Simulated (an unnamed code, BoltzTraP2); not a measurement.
# LiVO2: deformation potentials from strained cells

What does a small strain do to the gap and valleys of LiVO2? The cell was relaxed beforehand at this level; its volume lies 5.0 % over that of the starting entry.

Program: the unnamed code. Level of theory: DFT PBEsol+U, scalar-relativistic, plane waves, PAW. Results are calculated unless marked as measured.

**1. The structure**

The structure is trigonal, space group R-3m (No. 166). The conventional cell has a = 2.939 Å, b = 2.939 Å, c = 14.460 Å, α = 90.00°, β = 90.00°, γ = 120.00°. Nearest to Li lie 6 O at 2.14 Å. Nearest to V lie 6 O at 2.03 Å. O has 3 V at 2.03 Å and 3 Li at 2.14 Å nearest. Farther neighbours and most contacts between anions are not listed.

**2. Tighter thresholds**

The runs that follow take small differences, which need a base closer to rest than an ordinary relaxation gives.

Input file input.yaml:

```yaml
crystal:
  lattice:
    - [1.4695113843, 0.8484227933, 4.8201562165]
    - [-1.4695113843, 0.8484227933, 4.8201562165]
    - [0.0, -1.6968455866, 4.8201562165]
  atoms:
    - { symbol: Li, position: [1.0, 0.0, 0.0] }
    - { symbol: V, position: [0.5, 0.5, 0.5], spin: 1.7 }
    - { symbol: O, position: [0.243405119, 0.243405119, 0.243405119] }
    - { symbol: O, position: [0.756594881, 0.756594881, 0.756594881] }
kpoints:
  mp_grid: { grid: [12, 12, 12] }
hamiltonian:
  xc: pbesol
  hubbard: { sites: [{ species: V, l: d, u_eff: 3.25 }] }
scf:
  occupations: { method: gaussian, width: 0.02 }
output:
  forces: true
  stress: true
  eigenvalues: true
  populations: true
magnetization:
  spin_polarized: true
relax:
  adjacent_minimum: "off"
  f_tol: 0.001
  max_steps: 60
  cell: { stress_tol: 0.01 }
```

On the command line:

```
> dft run input.yaml --threads 2 --pin off --max-ram 5120MiB --backend cpu --events-out ev --progress --plain --runs-dir out
```

Numbers of over 12 decimals in the logs are rounded to 6 here.

Log:

```text
[...]
- { symbol: V, position: [0.500000, 0.500000, 0.500000] }
    - { symbol: O, position: [0.243420, 0.243420, 0.243420] }
    - { symbol: O, position: [0.756580, 0.756580, 0.756580] }
--- Löwdin populations: 4 sites ---
  site symbol       q [e]    m [muB]
     0     Li      2.2847     0.0037
     1      V     11.7439     1.9846
     2      O      6.9042     0.0009
     3      O      6.9042     0.0009
  spilling = 0.005824 (of n_electrons = 28.000000)
[key lines of the parts left out:]
SCF converged after 6 iterations
Magnetization: 2.0000 μB (15.0000 up, 13.0000 down)
Free energy (F): -4211.698929 eV
Fermi energy:    10.912911 eV
P = ⅓ Tr σ = -0.0008 GPa (-0.008 kbar)
```

Elapsed: 36 s, on 2 threads of Intel Xeon Platinum 8488C (Sapphire Rapids), shared host; peak memory 0.7 GiB.

Little changed from the start: no atom moved by 0.005 Å and no cell edge by 0.1 %.

This step gave:

| Item | Value |
| --- | --- |
| free energy | -4211.6989 eV |
| magnetization | 2.000 μB |
| absolute magnetization | 2.060 μB |
| site moments | -0.001702, 1.548, 0.006339, 0.006339 μB |
| pressure | -8.20e-4 GPa |
| energy per atom | -1052.9247 eV |
| volume per atom | 9.014 Å³ |
| gap by spin | 1.687, 3.985 eV |
| VBM k | 0, 0.3333, -0.3333 |
| CBM k | 0, 0.3333, -0.3333 |
| gap on the ground-state mesh | 1.687 eV |
| direct gap on the ground-state mesh | 1.687 eV |

**3. Effective masses**

The curvature is taken from levels at small steps around each extremum, in 13 directions and at two step lengths.

Input file input.yaml:

```yaml
crystal:
  lattice:
    - [1.4695177755, 0.8484264833, 4.8201068156]
    - [-1.4695177755, 0.8484264833, 4.8201068156]
    - [0.0, -1.6968529665, 4.8201068156]
  atoms:
    - { symbol: Li, position: [1.0, 0.0, 0.0] }
    - { symbol: V, position: [0.5, 0.5, 0.5], spin: 1.7 }
    - { symbol: O, position: [0.2434204919, 0.2434204919, 0.2434204919] }
    - { symbol: O, position: [0.7565795081, 0.7565795081, 0.7565795081] }
kpoints:
  mp_grid: { grid: [12, 12, 12] }
hamiltonian:
  xc: pbesol
  hubbard: { sites: [{ species: V, l: d, u_eff: 3.25 }] }
scf:
  occupations: { method: gaussian, width: 0.01 }
  n_extra_bands: 10
output:
  eigenvalues: true
  populations: true
  eigenstates:
    kpoints:
      - [0.0, 0.340095234, -0.340095234]
      - [0.001871048, 0.338224185, -0.340095234]
      - [0.00108025, 0.341175484, -0.342255734]
      - [0.006137151, 0.346232384, -0.333958083]
      - [0.002086883, 0.339536055, -0.341622938]
      - [0.000559179, 0.33800835, -0.338567529]
      - [0.005662652, 0.343111824, -0.335755613]
      - [-0.00301659, 0.334432582, -0.344434854]
      [... 204 more points cut here ...]
magnetization:
  spin_polarized: true
checkpoint:
  read: start.run
  write: ck
  compress: false
  write_wavefunctions: false
  write_every: 100000
```

Log:

```text
[...]
k-point 188 ↓: bands = [... 10 lower, 6.4227, 8.1070, 8.1070, 13.1769, 13.6608, 13.6608, 15.2472, 15.2472, ... 6 higher]
Occupation matrices written to <dir>
--- Löwdin populations: 4 sites ---
  site symbol       q [e]    m [muB]
     0     Li      2.2847     0.0037
     1      V     11.7439     1.9846
     2      O      6.9042     0.0009
     3      O      6.9042     0.0009
  spilling = 0.005824 (of n_electrons = 28.000000)
[key lines of the parts left out:]
SCF converged after 2 iterations
Magnetization: 2.0000 μB (15.0000 up, 13.0000 down)
Free energy (F): -4211.698954 eV
Fermi energy:    10.913035 eV
```

The job ended after 46 s (2 threads; peak memory 2.1 GiB; 88 s of CPU time).

This step gave:

```
free energy                     : -4211.6990 eV
gap                             : 1.676 eV
least direct gap at the extrema : 1.690 eV
```

Principal masses from central differences at 0.008 and 0.03 1/Å; none where several bands meet, where no mass tensor could be fitted or where the gap at the point is too small for a parabola. Band extrema:

| band | point | k1 | k2 | k3 | valleys in the zone | degeneracy | E - E_VBM (eV) | direct gap there (eV) | m1 (m_e) | m2 (m_e) | m3 (m_e) | DOS mass of one valley (m_e) | conductivity mass (m_e) | non-parabolicity (1/eV) |
| --- | --- | --- | --- | --- | --- | --- | --- | --- | --- | --- | --- | --- | --- | --- |
| conduction | Γ-S_0 0.99 | 0 | 0.3401 | -0.3401 | 6 | 1 | 1.676 | 1.69 | - | - | - | - | - | - |
| conduction | T | -0.5 | -0.5 | -0.5 | 1 | 1 | 1.918 | 3.448 | 2.61 | 2.61 | 9.39 | 4 | 3.44 | - |
| conduction | Γ | 0 | 0 | 0 | 1 | 1 | 1.944 | 3.502 | 7.68 | 7.68 | 15.8 | 9.76 | 9.27 | - |
| valence | Γ-S_0 0.88 | 0 | 0.3022 | -0.3022 | 6 | 1 | 0 | 1.724 | 1.41 | 6.94 | 12 | 4.9 | 3.2 | - |

The refined gap is 1.676 eV, 11 meV under the value on the ground-state mesh, which misses an extremum.

**4. Strained cell: uniform, +0.5 %**

Uniform scaling of the cell gives the volume potentials and the stiffness against it.

The cell differs from the one that the last finished run ended in (a 5.110 → 5.136 Å, b 5.110 → 5.136 Å, c 5.110 → 5.136 Å).

Input file input.yaml:

```yaml
crystal:
  lattice:
    - [1.4768653644, 0.8526686157, 4.8442073497]
    - [-1.4768653644, 0.8526686157, 4.8442073497]
    - [0.0, -1.7053372313, 4.8442073497]
  atoms:
    - { symbol: Li, position: [1.0, 0.0, 0.0] }
    - { symbol: V, position: [0.5, 0.5, 0.5], spin: 1.7 }
    - { symbol: O, position: [0.2434204919, 0.2434204919, 0.2434204919] }
    - { symbol: O, position: [0.7565795081, 0.7565795081, 0.7565795081] }
kpoints:
  mp_grid: { grid: [9, 9, 9] }
hamiltonian:
  xc: pbesol
  hubbard: { sites: [{ species: V, l: d, u_eff: 3.25 }] }
scf:
  occupations: { method: gaussian, width: 0.01 }
  n_extra_bands: 7
output:
  forces: true
  stress: true
  eigenvalues: true
  populations: true
  eigenstates:
    kpoints:
      - [0.0, -0.340095234, 0.340095234]
      - [-0.340095234, 0.0, 0.340095234]
      - [-0.340095234, 0.340095234, 0.0]
      - [0.5, 0.5, 0.5]
      - [0.0, 0.0, 0.0]
      - [0.0, -0.302182459, 0.302182459]
      - [-0.302182459, 0.0, 0.302182459]
      - [-0.302182459, 0.302182459, 0.0]
  write_potential: true
  volumetric_format: npy
magnetization:
  spin_polarized: true
relax:
  adjacent_minimum: "off"
  f_tol: 0.002
  max_steps: 30
```

Log:

```text
[...]
- { symbol: V, position: [0.5, 0.5, 0.500000] }
    - { symbol: O, position: [0.242853, 0.242853, 0.242853] }
    - { symbol: O, position: [0.757147, 0.757147, 0.757147] }
--- Löwdin populations: 4 sites ---
  site symbol       q [e]    m [muB]
     0     Li      2.2857     0.0037
     1      V     11.7373     1.9876
     2      O      6.9066    -0.0007
     3      O      6.9066    -0.0007
  spilling = 0.005851 (of n_electrons = 28.000000)
[key lines of the parts left out:]
SCF converged after 2 iterations
Magnetization: 2.0000 μB (15.0000 up, 13.0000 down)
Free energy (F): -4211.695722 eV
Fermi energy:    10.686194 eV
P = ⅓ Tr σ = -1.8941 GPa (-18.941 kbar)
```

Run time: 18 s. Hardware: 2 threads; peak memory 0.55 GiB.

Step by step:

| step | energy less that of the first step (eV) | largest force component (eV/Å) |
| --- | --- | --- |
| 1 | 0.0000 | 0.1542 |
| 2 | -0.0012 | 0.0460 |
| 3 | -0.0013 | 0.0000 |
| 4 | -0.0013 | 0.0000 |

The run keeps the 12 symmetry operations that it works with, so distortions that break them were not tested.

The relaxed structure:

```
Li V O
1.0
     1.47687    0.85267    4.84421
    -1.47687    0.85267    4.84421
     0.00000   -1.70534    4.84421
Li V O
1 1 2
Direct
  0.00000 0.00000 0.00000
  0.50000 0.50000 0.50000
  0.24285 0.24285 0.24285
  0.75715 0.75715 0.75715
```

From the run's Fermi level; bands 1 to 28 are filled; both spin channels merged, filled and empty levels each in order. Levels at the listed points:

| k1 | k2 | k3 | band 26 (eV) | band 27 (eV) | band 28 (eV) | band 29 (eV) | band 30 (eV) | band 31 (eV) |
| --- | --- | --- | --- | --- | --- | --- | --- | --- |
| 0 | -0.3401 | 0.3401 | -3.833 | -0.9127 | -0.8522 | 0.8449 | 2.18 | 3.107 |
| -0.3401 | 0 | 0.3401 | -3.833 | -0.9127 | -0.8522 | 0.8449 | 2.18 | 3.107 |
| -0.3401 | 0.3401 | 0 | -3.833 | -0.9127 | -0.8522 | 0.8449 | 2.18 | 3.107 |
| 0.5 | 0.5 | 0.5 | -2.77 | -2.361 | -2.361 | 1.112 | 2.284 | 2.767 |
| 0 | 0 | 0 | -2.688 | -2.388 | -2.388 | 1.147 | 2.395 | 2.777 |
| 0 | -0.3022 | 0.3022 | -4.025 | -0.9251 | -0.8336 | 0.8932 | 2.223 | 3.012 |
| -0.3022 | 0 | 0.3022 | -4.025 | -0.9251 | -0.8336 | 0.8932 | 2.223 | 3.012 |
| -0.3022 | 0.3022 | 0 | -4.025 | -0.9251 | -0.8336 | 0.8932 | 2.223 | 3.012 |

The pressure is -1.89 GPa.

From the first step to the last the energy fell by 0.001 eV, and the largest move was 0.008 Å (O3 and 1 other atom alike).

**5. Strained cell: uniform, -0.5 %**

The same strain reversed: the difference of the two runs gives the linear term.

The cell differs from the one that the last finished run ended in (a 5.136 → 5.085 Å, b 5.136 → 5.085 Å, c 5.136 → 5.085 Å).

input.yaml, as its differences from that of step 4:

```diff
@@ -2,5 +2,5 @@
   lattice:
-    - [1.4768653644, 0.8526686157, 4.8442073497]
-    - [-1.4768653644, 0.8526686157, 4.8442073497]
-    - [0.0, -1.7053372313, 4.8442073497]
+    - [1.4621701866, 0.8441843508, 4.7960062816]
+    - [-1.4621701866, 0.8441843508, 4.7960062816]
+    - [0.0, -1.6883687017, 4.7960062816]
   atoms:
```

Log:

```text
[...]
Crystal: 4 atoms, lattice volume = 35.519 Å³
Basis set: ecut = 420 eV, 677 PW (Γ), FFT grids on a1−a2, a2, −a2+a3, exchange–correlation on 40×72×40 points (8 copies of the dense FFT grid, shifted against one another)
Bands: 21, of which v1, the nominal top of the filled ones, is band 14 counted from 1 (13 counted from 0)
[...]
- { symbol: V, position: [0.500000, 0.500000, 0.500000] }
    - { symbol: O, position: [0.243986, 0.243986, 0.243986] }
    - { symbol: O, position: [0.756014, 0.756014, 0.756014] }
--- Löwdin populations: 4 sites ---
  site symbol       q [e]    m [muB]
     0     Li      2.2836     0.0037
     1      V     11.7507     1.9815
     2      O      6.9016     0.0024
     3      O      6.9016     0.0024
  spilling = 0.005799 (of n_electrons = 28.000000)
[key lines of the parts left out:]
SCF converged after 4 iterations
Magnetization: 2.0000 μB (15.0000 up, 13.0000 down)
Free energy (F): -4211.695587 eV
Fermi energy:    11.144367 eV
P = ⅓ Tr σ = 2.0219 GPa (20.219 kbar)
```

Elapsed: 33 s, on 2 threads; peak memory 0.53 GiB; 53 s of CPU time.

Relaxation path:

| step | energy less that of the first step (eV) | largest force component (eV/Å) |
| --- | --- | --- |
| 1 | 0.0000 | 0.1621 |
| 2 | -0.0012 | 0.0514 |
| 3 | -0.0013 | 0.0002 |
| 4 | -0.0013 | 0.0001 |

The run keeps the 12 symmetry operations that it works with, so distortions that break them were not tested.

The relaxed structure:

```xyz
4
Lattice="1.4622 0.8442 4.7960 -1.4622 0.8442 4.7960 0.0000 -1.6884 4.7960" Properties=species:S:1:pos:R:3 pbc="T T T"
Li    1.4622    0.8442    4.7960
V     0.0000    0.0000    7.1940
O     0.0000    0.0000    3.5105
O     0.0000    0.0000   10.8775
```

From the run's Fermi level; bands 1 to 28 are filled; both spin channels merged, filled and empty levels each in order. Levels at the listed points:

| k1 | k2 | k3 | band 26 (eV) | band 27 (eV) | band 28 (eV) | band 29 (eV) | band 30 (eV) | band 31 (eV) |
| --- | --- | --- | --- | --- | --- | --- | --- | --- |
| 0 | -0.3401 | 0.3401 | -3.931 | -0.9145 | -0.8439 | 0.8386 | 2.196 | 3.17 |
| -0.3401 | 0 | 0.3401 | -3.931 | -0.9145 | -0.8439 | 0.8386 | 2.196 | 3.17 |
| -0.3401 | 0.3401 | 0 | -3.931 | -0.9145 | -0.8439 | 0.8386 | 2.196 | 3.17 |
| 0.5 | 0.5 | 0.5 | -2.843 | -2.366 | -2.366 | 1.055 | 2.243 | 2.728 |
| 0 | 0 | 0 | -2.751 | -2.397 | -2.397 | 1.071 | 2.336 | 2.736 |
| 0 | -0.3022 | 0.3022 | -4.136 | -0.9144 | -0.8339 | 0.8881 | 2.237 | 3.068 |
| -0.3022 | 0 | 0.3022 | -4.136 | -0.9144 | -0.8339 | 0.8881 | 2.237 | 3.068 |
| -0.3022 | 0.3022 | 0 | -4.136 | -0.9144 | -0.8339 | 0.8881 | 2.237 | 3.068 |

The pressure is 2.02 GPa.

First to last step the energy falls by 0.001 eV; the largest move, 0.008 Å, is that of O4 and 1 other atom alike.

**6. Strained cell: along x, +0.5 %**

A stretch along x gives the potentials and stresses for that axis.

input.yaml, as its differences from that of step 5:

```diff
@@ -2,5 +2,5 @@
   lattice:
-    - [1.4621701866, 0.8441843508, 4.7960062816]
-    - [-1.4621701866, 0.8441843508, 4.7960062816]
-    - [0.0, -1.6883687017, 4.7960062816]
+    - [1.4768653644, 0.8484264833, 4.8201068156]
+    - [-1.4768653644, 0.8484264833, 4.8201068156]
+    - [0.0, -1.6968529665, 4.8201068156]
   atoms:
```

Log:

```text
[...]
Crystal: 4 atoms, lattice volume = 36.238 Å³
Basis set: ecut = 420 eV, 683 PW (Γ), FFT grids on a1−a2, a2, −a2+a3, exchange–correlation on 40×72×40 points (8 copies of the dense FFT grid, shifted against one another)
Bands: 21, of which v1, the nominal top of the filled ones, is band 14 counted from 1 (13 counted from 0)
[...]
- { symbol: V, position: [0.500000, 0.500000, 0.500000] }
    - { symbol: O, position: [0.243199, 0.243199, 0.243358] }
    - { symbol: O, position: [0.756801, 0.756801, 0.756642] }
--- Löwdin populations: 4 sites ---
  site symbol       q [e]    m [muB]
     0     Li      2.2852     0.0037
     1      V     11.7411     1.9858
     2      O      6.9052     0.0003
     3      O      6.9052     0.0003
  spilling = 0.005836 (of n_electrons = 28.000000)
[key lines of the parts left out:]
SCF converged after 5 iterations
Magnetization: 2.0000 μB (15.0000 up, 13.0000 down)
Free energy (F): -4211.698203 eV
Fermi energy:    10.836095 eV
P = ⅓ Tr σ = -0.7121 GPa (-7.121 kbar)
```

Wall time 73 s (2 threads); peak memory 0.76 GiB.

No atom moved by 0.005 Å in the relaxation.

From the run's Fermi level; bands 1 to 28 are filled; both spin channels merged, filled and empty levels each in order. Levels at the listed points:

| k1 | k2 | k3 | band 26 (eV) | band 27 (eV) | band 28 (eV) | band 29 (eV) | band 30 (eV) | band 31 (eV) |
| --- | --- | --- | --- | --- | --- | --- | --- | --- |
| 0 | -0.3401 | 0.3401 | -3.863 | -0.9075 | -0.8573 | 0.8345 | 2.176 | 3.125 |
| -0.3401 | 0 | 0.3401 | -3.863 | -0.9075 | -0.8573 | 0.8345 | 2.176 | 3.125 |
| -0.3401 | 0.3401 | 0 | -3.849 | -0.9336 | -0.8404 | 0.847 | 2.183 | 3.119 |
| 0.5 | 0.5 | 0.5 | -2.789 | -2.367 | -2.365 | 1.095 | 2.269 | 2.74 |
| 0 | 0 | 0 | -2.703 | -2.394 | -2.394 | 1.131 | 2.381 | 2.748 |
| 0 | -0.3022 | 0.3022 | -4.06 | -0.9227 | -0.839 | 0.892 | 2.223 | 3.025 |
| -0.3022 | 0 | 0.3022 | -4.06 | -0.9227 | -0.839 | 0.892 | 2.223 | 3.025 |
| -0.3022 | 0.3022 | 0 | -4.038 | -0.9323 | -0.8243 | 0.879 | 2.22 | 3.028 |

**7. Strained cell: along x, -0.5 %**

The same strain reversed: the difference of the two runs gives the linear term.

input.yaml, as its differences from that of step 6:

```diff
@@ -2,4 +2,4 @@
   lattice:
-    - [1.4768653644, 0.8484264833, 4.8201068156]
-    - [-1.4768653644, 0.8484264833, 4.8201068156]
+    - [1.4621701866, 0.8484264833, 4.8201068156]
+    - [-1.4621701866, 0.8484264833, 4.8201068156]
     - [0.0, -1.6968529665, 4.8201068156]
```

Log:

```text
[...]
Crystal: 4 atoms, lattice volume = 35.877 Å³
Basis set: ecut = 420 eV, 679 PW (Γ), FFT grids on a1−a2, a2, −a2+a3, exchange–correlation on 40×72×40 points (8 copies of the dense FFT grid, shifted against one another)
Bands: 21, of which v1, the nominal top of the filled ones, is band 14 counted from 1 (13 counted from 0)
[...]
- { symbol: V, position: [0.5, 0.5, 0.500000] }
    - { symbol: O, position: [0.243655, 0.243655, 0.243445] }
    - { symbol: O, position: [0.756345, 0.756345, 0.756555] }
--- Löwdin populations: 4 sites ---
  site symbol       q [e]    m [muB]
     0     Li      2.2842     0.0037
     1      V     11.7469     1.9834
     2      O      6.9031     0.0014
     3      O      6.9031     0.0014
  spilling = 0.005813 (of n_electrons = 28.000000)
[key lines of the parts left out:]
SCF converged after 5 iterations
Magnetization: 2.0000 μB (15.0000 up, 13.0000 down)
Free energy (F): -4211.698133 eV
Fermi energy:    10.994437 eV
P = ⅓ Tr σ = 0.7311 GPa (7.311 kbar)
```

Wall time 68 s (2 threads); peak memory 0.77 GiB.

Hardly anything moved in the relaxation; the energy changed by under 0.2 meV an atom.

From the run's Fermi level; bands 1 to 28 are filled; both spin channels merged, filled and empty levels each in order. Levels at the listed points:

| k1 | k2 | k3 | band 26 (eV) | band 27 (eV) | band 28 (eV) | band 29 (eV) | band 30 (eV) | band 31 (eV) |
| --- | --- | --- | --- | --- | --- | --- | --- | --- |
| 0 | -0.3401 | 0.3401 | -3.906 | -0.9241 | -0.8434 | 0.8464 | 2.197 | 3.147 |
| -0.3401 | 0 | 0.3401 | -3.906 | -0.9241 | -0.8434 | 0.8464 | 2.197 | 3.147 |
| -0.3401 | 0.3401 | 0 | -3.921 | -0.8995 | -0.8594 | 0.8345 | 2.191 | 3.154 |
| 0.5 | 0.5 | 0.5 | -2.808 | -2.364 | -2.363 | 1.068 | 2.253 | 2.727 |
| 0 | 0 | 0 | -2.722 | -2.393 | -2.392 | 1.083 | 2.343 | 2.735 |
| 0 | -0.3022 | 0.3022 | -4.104 | -0.9231 | -0.8315 | 0.8864 | 2.235 | 3.051 |
| -0.3022 | 0 | 0.3022 | -4.104 | -0.9231 | -0.8315 | 0.8864 | 2.235 | 3.051 |
| -0.3022 | 0.3022 | 0 | -4.127 | -0.9131 | -0.8472 | 0.9003 | 2.238 | 3.047 |

(Continued in part 2 of 2.)

[Launcher and loader lines and one remark on files are left out of these logs.]

[Logs are printed without paths, hosts, clocks, repeated set-up lines and the standing remarks that a program may print on its own settings, such as how far it seeks lower states.]

[Hosts, paths, dates, database ids (printed as entryN), source tags and the programs' standing remarks are cut or masked in the printed files.]
